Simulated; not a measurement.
# How the smearing shapes the phonons of BaAu2 (P6/mmm)

Does BaAu2 (P6/mmm) have a Kohn anomaly or a soft branch that a wide smearing hides? The first relaxation steps of the session are not shown, so no cell shown is the starting entry, unless a step says so.

Method: DFT PBEsol, scalar-relativistic, plane waves, PAW.

This is a report of a sequence of runs, with most program output left out.

### Step 1. The cell after earlier relaxation steps

The structure is hexagonal, space group P6/mmm (No. 191). The conventional cell has a = 4.786 Å, b = 4.786 Å, c = 4.104 Å, α = 90.00°, β = 90.00°, γ = 120.00°. Ba has 12 Au at 3.44 Å nearest. Au has 3 Au at 2.76 Å and 6 Ba at 3.44 Å nearest. Farther neighbours are not listed.

### Step 2. Relaxing tightly for phonons

Phonons are second derivatives about the minimum, so the remaining forces must be small: the thresholds are tightened. Earlier relaxation steps are not shown.

Contents of input.yaml:

```yaml
crystal:
  lattice:
    - [4.7855189278, 0.0, 0.0]
    - [-2.3927594639, 4.1443809618, 0.0]
    - [0.0, 0.0, 4.1043658734]
  atoms:
    - { symbol: Ba, position: [0.0, 0.0, 0.0] }
    - { symbol: Au, position: [0.3333333333, 0.6666666667, 0.5] }
    - { symbol: Au, position: [0.6666666667, 0.3333333333, 0.5] }
kpoints:
  mp_grid: { grid: [6, 6, 6] }
hamiltonian:
  xc: pbesol
scf:
  occupations: { method: methfessel_paxton, width: 0.2 }
output:
  forces: true
  stress: true
  eigenvalues: true
relax:
  adjacent_minimum: "off"
  f_tol: 0.001
  max_steps: 60
  cell: { stress_tol: 0.01 }
```

Command:

```sh
dft run input.yaml --threads 4 --pin off --max-ram 8192MiB --backend cpu --events-out ev --progress --plain --runs-dir out
```

Wall time 4.6 s (4 threads of Arm Neoverse V2, shared host); peak memory 0.43 GiB.

Step by step:

```csv
step,energy less that of the first step (eV),largest force component (eV/Å),pressure (GPa),volume (Å³)
1,0.0000,0.0000,-0.10,81.40
2,-0.0044,0.0000,0.22,81.48
3,-0.0050,0.0000,-0.12,82.27
4,-0.0052,0.0000,0.00,82.03
5,-0.0052,0.0000,0.00,82.03
```

The log counts 1 steps on a newly chosen plane-wave basis, not all of them marked here; energy and pressure can jump at such steps.

```csv
"conventional cell, symmetrised",before,after,change
a (Å),4.786,4.755,-0.6 %
b (Å),4.786,4.755,-0.6 %
c (Å),4.104,4.189,+2.1 %
volume (Å³/atom),27.13,27.34,+0.8 %
```

Final coordinates:

```
Ba Au
1.0
     4.75517    0.00000    0.00000
    -2.37758    4.11810    0.00000
     0.00000    0.00000    4.18900
Ba Au
1 2
Direct
  0.00000 0.00000 0.00000
  0.33333 0.66667 0.50000
  0.66667 0.33333 0.50000
```

This step gave:

```
pressure          : 0.002247 GPa
volume per atom   : 27.34 Å³
metallic on mesh  : yes
gap on the k-mesh : 0 eV
```

The largest force is now zero by symmetry and the largest stress component 0.0039 GPa, small enough for phonons.

### Step 3. Phonons along a line: Fermi–Dirac smearing of 0.1 eV

Each wavevector is solved by itself, so no interpolation smooths a dip of the branch.

Contents of input.yaml:

```yaml
crystal:
  lattice:
    - [4.7551666165, 0.0, 0.0]
    - [-2.3775833082, 4.1180950891, 0.0]
    - [0.0, 0.0, 4.1890036316]
  atoms:
    - { symbol: Ba, position: [0.0, 0.0, 0.0] }
    - { symbol: Au, position: [0.3333333333, 0.6666666667, 0.5] }
    - { symbol: Au, position: [0.6666666667, 0.3333333333, 0.5] }
kpoints:
  mp_grid: { grid: [9, 9, 9] }
hamiltonian:
  xc: pbesol
scf:
  occupations: { method: fermi_dirac, width: 0.1 }
output:
  eigenvalues: true
phonons:
  method: dfpt
  qpoints: [[0, 0, 0], [0.333333333, 0.0, 0.0]]
```

Elapsed: 81 s, on 4 threads; peak memory 2.3 GiB.

Each wavevector solved by linear response. Table of frequency by |q| along the line; 7 of 9 lines:

```csv
|q| along the line (Å⁻¹),mode 1 (cm⁻¹),mode 2 (cm⁻¹),mode 3 (cm⁻¹),mode 4 (cm⁻¹),mode 5 (cm⁻¹),mode 6 (cm⁻¹),mode 7 (cm⁻¹)
0.000,0,0,0,44.9,80.5,80.5,84.0
0.509,30.3,34.7,48.0,64.5,71.4,79.6,85.5
```

### Step 4. Wavevectors along a line: Fermi–Dirac smearing of 0.25 eV

input.yaml, as its differences from that of step 3:

```diff
@@ -14,3 +14,3 @@
 scf:
-  occupations: { method: fermi_dirac, width: 0.1 }
+  occupations: { method: fermi_dirac, width: 0.25 }
 output:
```

Wider smearing eases the sum over k-points of a metal but moves the result away from its zero-temperature value.

The job ended after 86 s (4 threads; peak memory 2.4 GiB).

Each wavevector solved by linear response. The frequency by |q| along the line; 7 of 9 lines:

```csv
|q| along the line (Å⁻¹),mode 1 (cm⁻¹),mode 2 (cm⁻¹),mode 3 (cm⁻¹),mode 4 (cm⁻¹),mode 5 (cm⁻¹),mode 6 (cm⁻¹),mode 7 (cm⁻¹)
0.000,0,0,0,48.6,80.7,80.7,84.8
0.509,30.4,34.4,48.8,65.0,71.0,80.0,84.7
```

Against step 3 (now smearing width 0.25 eV), the free energy moves by -31.1 meV an atom.

### Step 5. Phonons along a line: Fermi–Dirac smearing of 0.04 eV

input.yaml, as its differences from that of step 4:

```diff
@@ -14,3 +14,3 @@
 scf:
-  occupations: { method: fermi_dirac, width: 0.25 }
+  occupations: { method: fermi_dirac, width: 0.04 }
 output:
```

Narrower smearing comes nearer the zero-temperature value but asks more of the mesh.

Elapsed: 79 s, on 4 threads; peak memory 2.3 GiB.

Each wavevector solved by linear response. Frequency against |q| along the line; 7 of 9 lines:

```csv
|q| along the line (Å⁻¹),mode 1 (cm⁻¹),mode 2 (cm⁻¹),mode 3 (cm⁻¹),mode 4 (cm⁻¹),mode 5 (cm⁻¹),mode 6 (cm⁻¹),mode 7 (cm⁻¹)
0.000,0,0,0,44.5,80.3,80.3,83.8
0.509,30.6,34.8,48.1,64.4,71.5,79.7,85.9
```

Against step 3 (now smearing width 0.04 eV), the free energy moves by +3.9 meV an atom.

### Step 6. Wavevectors along a line: Methfessel–Paxton smearing of 0.2 eV

input.yaml, as its differences from that of step 5:

```diff
@@ -14,3 +14,3 @@
 scf:
-  occupations: { method: fermi_dirac, width: 0.04 }
+  occupations: { method: methfessel_paxton, width: 0.2 }
 output:
```

Elapsed: 81 s, on 4 threads; peak memory 2.3 GiB.

Each wavevector solved by linear response. Table of frequency by |q| along the line; 7 of 9 lines:

```csv
|q| along the line (Å⁻¹),mode 1 (cm⁻¹),mode 2 (cm⁻¹),mode 3 (cm⁻¹),mode 4 (cm⁻¹),mode 5 (cm⁻¹),mode 6 (cm⁻¹),mode 7 (cm⁻¹)
0.000,0,0,0,44.2,80.3,80.3,83.8
0.509,30.5,34.8,48.1,64.4,71.5,79.7,85.8
```

Against step 3 (now occupations Methfessel-Paxton and smearing width 0.2 eV), the free energy moves by +5.0 meV an atom.

### Step 7. Smearing and the soft branch

Table of lowest frequency by |q| along the line:

```csv
|q| along the line (Å⁻¹),"fermi dirac 0.1 eV, k 9x9x9 (cm⁻¹)","fermi dirac 0.25 eV, k 9x9x9 (cm⁻¹)","fermi dirac 0.04 eV, k 9x9x9 (cm⁻¹)","methfessel paxton 0.2 eV, k 9x9x9 (cm⁻¹)"
0.000,0,0,0,0
0.509,30.3,30.4,30.6,30.5
```

### Step 8. Outcome

* phonon run of the rows without a label of their own: PBEsol, k 9×9×9
* lowest branch at the last solved point, Fermi–Dirac 0.1 eV: 30.3 cm⁻¹ at |q| = 0.509 Å⁻¹
* lowest branch at the last solved point, Fermi–Dirac 0.25 eV: 30.4 cm⁻¹ at |q| = 0.509 Å⁻¹
* lowest branch at the last solved point, Fermi–Dirac 0.04 eV: 30.6 cm⁻¹ at |q| = 0.509 Å⁻¹
* lowest branch at the last solved point, Methfessel–Paxton 0.2 eV: 30.5 cm⁻¹ at |q| = 0.509 Å⁻¹

No branch softens by more than 4 % of the top frequency as the smearing narrows, so no anomaly that hangs on the smearing shows at these points. The line holds 2 wavevectors, so a narrow dip between them would be missed. Between Fermi–Dirac 0.25 eV and Fermi–Dirac 0.04 eV the largest change, with modes counted by rank of frequency, is in mode 4 at |q| = 0 Å⁻¹, from 48.6 to 44.5 cm⁻¹. Where branches cross, a count by rank can hide a softening. At the narrowest width the k mesh may not resolve the Fermi surface, so part of the change can be mesh noise. Spin–orbit coupling, left out here, matters for Au.

[Logs are printed without paths, hosts, clocks, repeated set-up lines and the standing remarks that a program may print on its own settings, such as how far it seeks lower states.]

[Hosts, paths, dates, database ids (printed as entryN), source tags and the programs' standing remarks are cut or masked in the printed files.]
